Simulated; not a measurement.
# Si_S in ZnS (F-43m), charge −1, part 2 of 2

How does the lattice of ZnS (F-43m) respond to Si_S at charge −1, and which states lie at the filling edge? The model is a cell of 54 host atoms with 1 S taken out and 1 Si put in.

Plane-wave PAW DFT, r2SCAN; relaxation and single points of a defect supercell at fixed charge in a uniform background.

So far: The structure; Geometry, r2SCAN.

## 3. Levels and charges at this geometry

Level of this step: plane-wave PAW DFT, r2SCAN; single point of a charged defect supercell on the structure relaxed with r2SCAN; PAW set soft_1.

The relaxed structure is kept and the sampling changed to a 2×2×2 shifted mesh. This run also reports how far each state near the gap is spread, and the spin density at the nuclei.

The sampling is now a 2×2×2 shifted mesh.

Input file qm1_M1.point/input.yaml:

```yaml
crystal:
  checkpoint: "../qm1_M1.relax.run"
  host: checkpoint
total_charge: -1
basis:
  ecutwfc: 500
  xc_grid: 2
hamiltonian:
  xc: r2scan
  pseudopotentials: { kind: paw, paw: { folder: soft_1 } }
kpoints:
  mp_grid: { grid: [2, 2, 2], shift: [0.5, 0.5, 0.5] }
magnetization:
  spin_polarized: true
  initial_magnetization: 1
  spin_locking: { lock_magnetization: hard }
scf:
  occupations: { method: fermi_dirac, width: 0.01 }
  max_iter: 100
output:
  forces: true
  eigenvalues: true
  charged_corrections:
    epsilon: 6.09
    static_epsilon: 9.21
    defect_position: [0.25, 0.583333, 0.583333]
  eigenstates: { localisation: true }
  populations: true
  efg: {}
checkpoint:
  read: "../qm1_M1.relax.run"
  write: "../qm1_M1.point.run"
  compress: false
  write_wavefunctions: false
  write_every: 100000
```

Started as:

```
dft run input.yaml --threads 4 --pin off --max-ram 15073MiB --backend cpu --events-out ev --progress --plain --runs-dir out
```

Numbers of over 12 decimals in the logs are rounded to 6 here.

The log of the run:

```text
[...]
crystal.checkpoint: the structure is that of <dir>, a `relax` run, at its step 8: its result, under r2scan at a charge of -1 e; 54 atoms read, 0 with a starting moment; crystal.structure_sha256 for this input is
[...]
Crystal: 54 atoms, lattice volume = 1057.178 Å³
Basis set: ecut = 500 eV, 26813 PW (Γ), exchange–correlation on 180×180×180 points (8 copies of the dense FFT grid, shifted against one another)
Bands: 297, of which v1, the nominal top of the filled ones, is band 243 counted from 1 (242 counted from 0)
Symmetry: 1 space group operations
[...]
k-points: 4 of 8 (time reversal used)
[...]
Stability of the state it starts from, as read at its close in the collinear treatment: not read, because the mixer in use, unlike msr1, does not test its closes by its own steps (another_mixer); its run was given moments
Starting moments: Σ|m| = 1 μB on 54 of 54 sites; this step starts from the density that it was given
[...]
SCF iter  13: F=-114024.814679 eV  HF=-114024.814679 eV  |F-HF|=9.04e-9  |Δ(HF+E_count)|=  6.26e-10  Δρ=5.67e-7 (↑5.67e-7 ↓5.49e-7)  dr2=1.50e-8  dr2_τ=5.55e-11  dr2_m=2.80e-10  M=1.000 μB ∫|m|=1.132 μB  ethr=8.05e-12  ⟨swp⟩=3.1  Hψ=6213  notcnv=0
SCF 1 converged in 13 iterations: F = -114024.814679 eV  dr2 = 1.50e-8
[...]
this state was not tested for a lower state beside it, because the mixer in use, unlike msr1, does not test its closes by its own steps (another_mixer; see scf.mixing.algorithm and scf.lower_state_search)
SCF converged after 13 iterations
Magnetization: 1.0000 μB (243.0000 up, 242.0000 down)
Absolute magnetization: 1.1441 μB (∫|ρ↑−ρ↓|, with the PAW one-centre terms)
[...]
Per-site moments (μB) at R_I (Å): [(-3.7114933590602402e-6, 0.959917), (0.000836464, 0.960568), (-4.268686691838858e-5, 0.958220), [... 51 left out ...]
Free energy (F): -114024.814679 eV
[...]
Internal energy: -114024.814678 eV  (E = F + TS)
E sigma→0 (E₀):  -114024.814678 eV
Entropy (-TS):   -0.000001 eV (-0.000 meV/atom)
Fermi energy:    6.859786 (↑ 7.700336, ↓ 6.859786) eV
[...]
--- Forces (eV/Å), atoms counted from 1 ---
  atom   1  Zn     0.02825076     0.02510202     0.02704992
  atom   2  S     -0.01654497    -0.01782545    -0.02299263
  [... 1 atom left out ...]
  atom   4  S      0.00940661    -0.02516375    -0.00710128
  [... 1 atom left out ...]
  atom   6  S     -0.04243364    -0.05150185     0.02556497
  [... 3 atoms left out ...]
  atom  10  Si    -0.12314397    -0.12844342     0.11502708
  [... 3 atoms left out ...]
  atom  14  S     -0.03312344    -0.01958435    -0.02442762
  [... 2 atoms left out ...]
  atom  17  Zn     0.12939431    -0.01913648     0.01021548
  [... 8 atoms left out ...]
  atom  26  S     -0.02253842    -0.03679634    -0.02209607
  [... 2 atoms left out ...]
  atom  29  Zn    -0.02409012     0.12782855     0.00476517
  [... 3 atoms left out ...]
  atom  33  Zn     0.07138630     0.06555891    -0.06454433
  [... 1 atom left out ...]
  atom  35  Zn     0.11281397     0.11031247    -0.00173555
  [... 12 atoms left out ...]
  atom  48  S     -0.05221646    -0.04463138     0.02849813
  [... 6 atoms left out ...]
  max |Σ_I F_I| component: 3.78e-4 eV/Å
--- PAW observables at the nuclei: V_zz in 10²¹ V/m², potentials from the cell's mean, atoms counted from 1 ---
  [... 6 lines on atoms farther from the defect left out ...]
  atom   4  S  V_zz =    -1.438596   η = 0.1687   by run symmetry: allowed
            electrostatic potential = -1632.771001 V   contact ρ = 19865.890945 e/Å³   contact ρ_s (e/Å³): all electrons +0.111082, valence +0.106577
  [... 2 lines on atoms farther from the defect left out ...]
  atom   6  S  V_zz =    -1.045909   η = 0.3265   by run symmetry: allowed
[...]
atom  10  Si V_zz =    +8.733215   η = 0.0202   by run symmetry: allowed
[...]
atom  14  S  V_zz =    -0.551623   η = 0.6782   by run symmetry: allowed
[...]
atom  17  Zn V_zz =    -5.810273   η = 0.6099   by run symmetry: allowed
[...]
atom  26  S  V_zz =    -0.570339   η = 0.5987   by run symmetry: allowed
[...]
atom  29  Zn V_zz =    -5.422847   η = 0.6978   by run symmetry: allowed
[...]
atom  33  Zn V_zz =    +2.264767   η = 0.7877   by run symmetry: allowed
[...]
atom  35  Zn V_zz =    -6.830709   η = 0.1072   by run symmetry: allowed
[...]
atom  48  S  V_zz =    -1.154105   η = 0.2637   by run symmetry: allowed
[...]
--- Charged-cell corrections in eV (Makov–Payne, q = -1.000 e, ε = 6.090 of the electrons, 9.210 with the ions) ---
[...]
E_corr1          = +0.335193  (monopole, q²α_M/2εL)
  F Makov-Payne    = n/a  (the rows are of the electrons' constant alone; dft place-levels tells what screens the charge)
[...]
--- Band table (eV; the first three rows and the last of 8) ---
[...]
[... further k-points left out ...]
--- Löwdin populations: 54 sites ---
  site symbol       q [e]    m [muB]
     0     Zn     10.6795    -0.0000
     1      S      7.1445     0.0008
  [... 1 atom left out ...]
     3      S      7.1367     0.0152
  [... 1 atom left out ...]
     5      S      7.1291     0.0431
  [... 3 atoms left out ...]
     9     Si      5.6058     0.6523
  [... 3 atoms left out ...]
    13      S      7.1277     0.0451
  [... 2 atoms left out ...]
    16     Zn     10.7157     0.0085
  [... 8 atoms left out ...]
    25      S      7.1286     0.0424
  [... 2 atoms left out ...]
    28     Zn     10.7157     0.0112
  [... 3 atoms left out ...]
    32     Zn     10.7110     0.0302
  [... 1 atom left out ...]
    34     Zn     10.7170     0.0009
  [... 12 atoms left out ...]
    47      S      7.1303     0.0400
  [... 6 atoms left out ...]
  spilling = 0.010872 (of n_electrons = 485.000000)
```

The job ended after 8.2 min (4 threads of Arm Neoverse V1, shared host; peak memory 8.1 GiB; 32 min of CPU time).

Under r2SCAN at a 2×2×2 shifted mesh the largest force component on this structure is 0.13 eV/Å, so it isn't at rest in these settings.

States next to the filling edge at the first k-point, on the run's own zero (eigenstates.tsv). The participation number counts the atoms that a state is spread over, of 54; bands count from 0.

```
spin  band  energy (eV)  occupation  participation  largest share on  share
down   236        5.020        1.00           33.9               S38   0.06
down   237        5.024        1.00           34.0               S38   0.05
down   238        5.354        1.00           36.7               S54   0.04
down   239        5.364        1.00           36.9               S54   0.04
down   240        6.496        1.00            6.2              Si10   0.32
down   241        6.743        1.00            6.6              Si10   0.31
down   242        7.445        0.00            6.1              Si10   0.34
down   243        8.770        0.00           49.7              Zn39   0.03
down   244        9.428        0.00           47.2              Zn39   0.03
down   245        9.639        0.00           40.9               Zn3   0.05
down   246        9.750        0.00           49.7              Zn39   0.03
  up   237        5.013        1.00           34.6               S36   0.05
  up   238        5.329        1.00           35.6               S42   0.04
  up   239        5.345        1.00           36.3               S54   0.04
  up   240        6.365        1.00            6.2              Si10   0.33
  up   241        6.509        1.00            6.4              Si10   0.32
  up   242        6.639        1.00            6.8              Si10   0.31
  up   243        8.762        0.00           49.9              Zn39   0.03
  up   244        9.424        0.00           47.6              Zn39   0.03
  up   245        9.631        0.00           41.5               Zn3   0.05
  up   246        9.743        0.00           49.8              Zn39   0.03
  up   247        9.746        0.00           50.4              Zn11   0.03
```

Under r2SCAN at the first k-point of a 2×2×2 shifted mesh, the highest filled state is spin down, spread over 7 of 54 atoms, and the lowest empty one, 0.70 eV above it, is spin down, spread over 6 of 54 atoms.

Valence electrons by atom (Löwdin), nearest atoms first, with the excess over far atoms of the same element, which can also hold differences between inequivalent host sites (the log counts sites from 0):

```
atom  distance from the centre (Å)  electrons  excess
Si10                          0.08      5.606       -
Zn29                          2.30     10.716   0.038
Zn33                          2.31     10.711   0.033
Zn17                          2.31     10.716   0.038
Zn35                          2.32     10.717   0.039
 S14                          3.78      7.128  -0.017
 S26                          3.79      7.129  -0.016
  S6                          3.80      7.129  -0.016
```

The largest moments in the atoms' spheres: Si10 0.17, Zn33 0.05, S14 0.03, S6 0.03, S26 0.03, S48 0.03 μB.

Isotropic hyperfine couplings from the contact spin densities (Fermi contact term with core polarisation, no dipolar part), the largest:

```
atom  isotope  distance from the centre (Å)  contact spin density (e/Å³)  A (MHz)
Zn33     67Zn                          2.31                         3.48    144.4
Zn29     67Zn                          2.30                         1.49     61.7
Si10     29Si                          0.08                        0.380    -50.1
Zn17     67Zn                          2.31                         1.13     46.8
  S6      33S                          3.80                        0.387     19.7
 S14      33S                          3.78                        0.362     18.4
 S48      33S                          3.81                        0.348     17.7
 S26      33S                          3.79                        0.324     16.5
Zn19     67Zn                          5.86                        0.226      9.4
Zn49     67Zn                          5.86                        0.189      7.9
```

From the caveats of place-levels on the r2SCAN run of this state at a 2×2×2 shifted mesh, each cut to its opening words:

- charge −1 (1 μB): its alignment with the host at atomic sites is doubtful: the mean over the far sites moves by +0.0615 eV from their farther parts to their nearer, more than [...]
- charge −1 (1 μB): flagged: stability check not made

## 4. Outcome

```yaml
charge: −1
total_moment: 1.00 μB, locked in the input
energy_gained_in_the_first_finished_relaxation_of_this_state_as_set_up: 0.80 eV, from the randomly displaced start
largest_displacement_from_the_ideal_sites: 0.15 Å
neighbours_of_si10: Zn 2.27, Zn 2.29, Zn 2.30, Zn 2.38, S 3.75, S 3.75 Å
correction_by_place_levels_image_charge_and_alignment_r2scan: 0.23 eV
move_of_si10_off_its_site: 0.07 Å
highest_filled_state_at_the_first_k_point: spin down, spread over 7 of 54 atoms
lowest_empty_state_at_the_first_k_point: 0.70 eV above it, spin down, spread over 6 of 54 atoms
largest_contact_hyperfine_coupling: 144 MHz (67Zn, Zn33)
```

In words: At charge −1 the cell relaxes by 0.80 eV from its start (a figure that depends in part on that start) in its first finished relaxation; after the last one (r2SCAN) atoms stand up to 0.15 Å from the ideal sites; at the first k-point the highest filled state is spread over 7 of 54 atoms and the lowest empty one lies 0.70 eV above it. place-levels (r2SCAN) holds charge −1 at 1 μB, and puts (0/−1) at 1.31 eV and (−1/−2) at 2.15 eV above the valence top, with a gap of 2.70 eV. The energy fell by 0.798 eV from the randomly displaced start; against the sites as typed, Zn29 ends farthest off, by 0.15 Å, once the mean shift is taken out. Against a neutral run at the same places, place-levels reads the difference in charge as narrow (1.51 Å where it is widest against the cell, wide from 1.62 Å); the carrier so read can be that of either run. What this leaves open: r2SCAN makes the gap too small and tends to spread out bound carriers; force components of up to 0.13 eV/Å remain in a run at the final settings.

[Logs are printed without paths, hosts, clocks, repeated set-up lines and the standing remarks that a program may print on its own settings, such as how far it seeks lower states.]

[Hosts, paths, dates, database ids (printed as entryN), source tags and the programs' standing remarks are cut or masked in the printed files.]

[A defect's name tells the site on which it was built; relaxed atoms can leave that site.]

[For some hosts the program warned that the k-mesh of the response run may be too coarse for force constants and the static dielectric constant; such warnings are not shown here.]
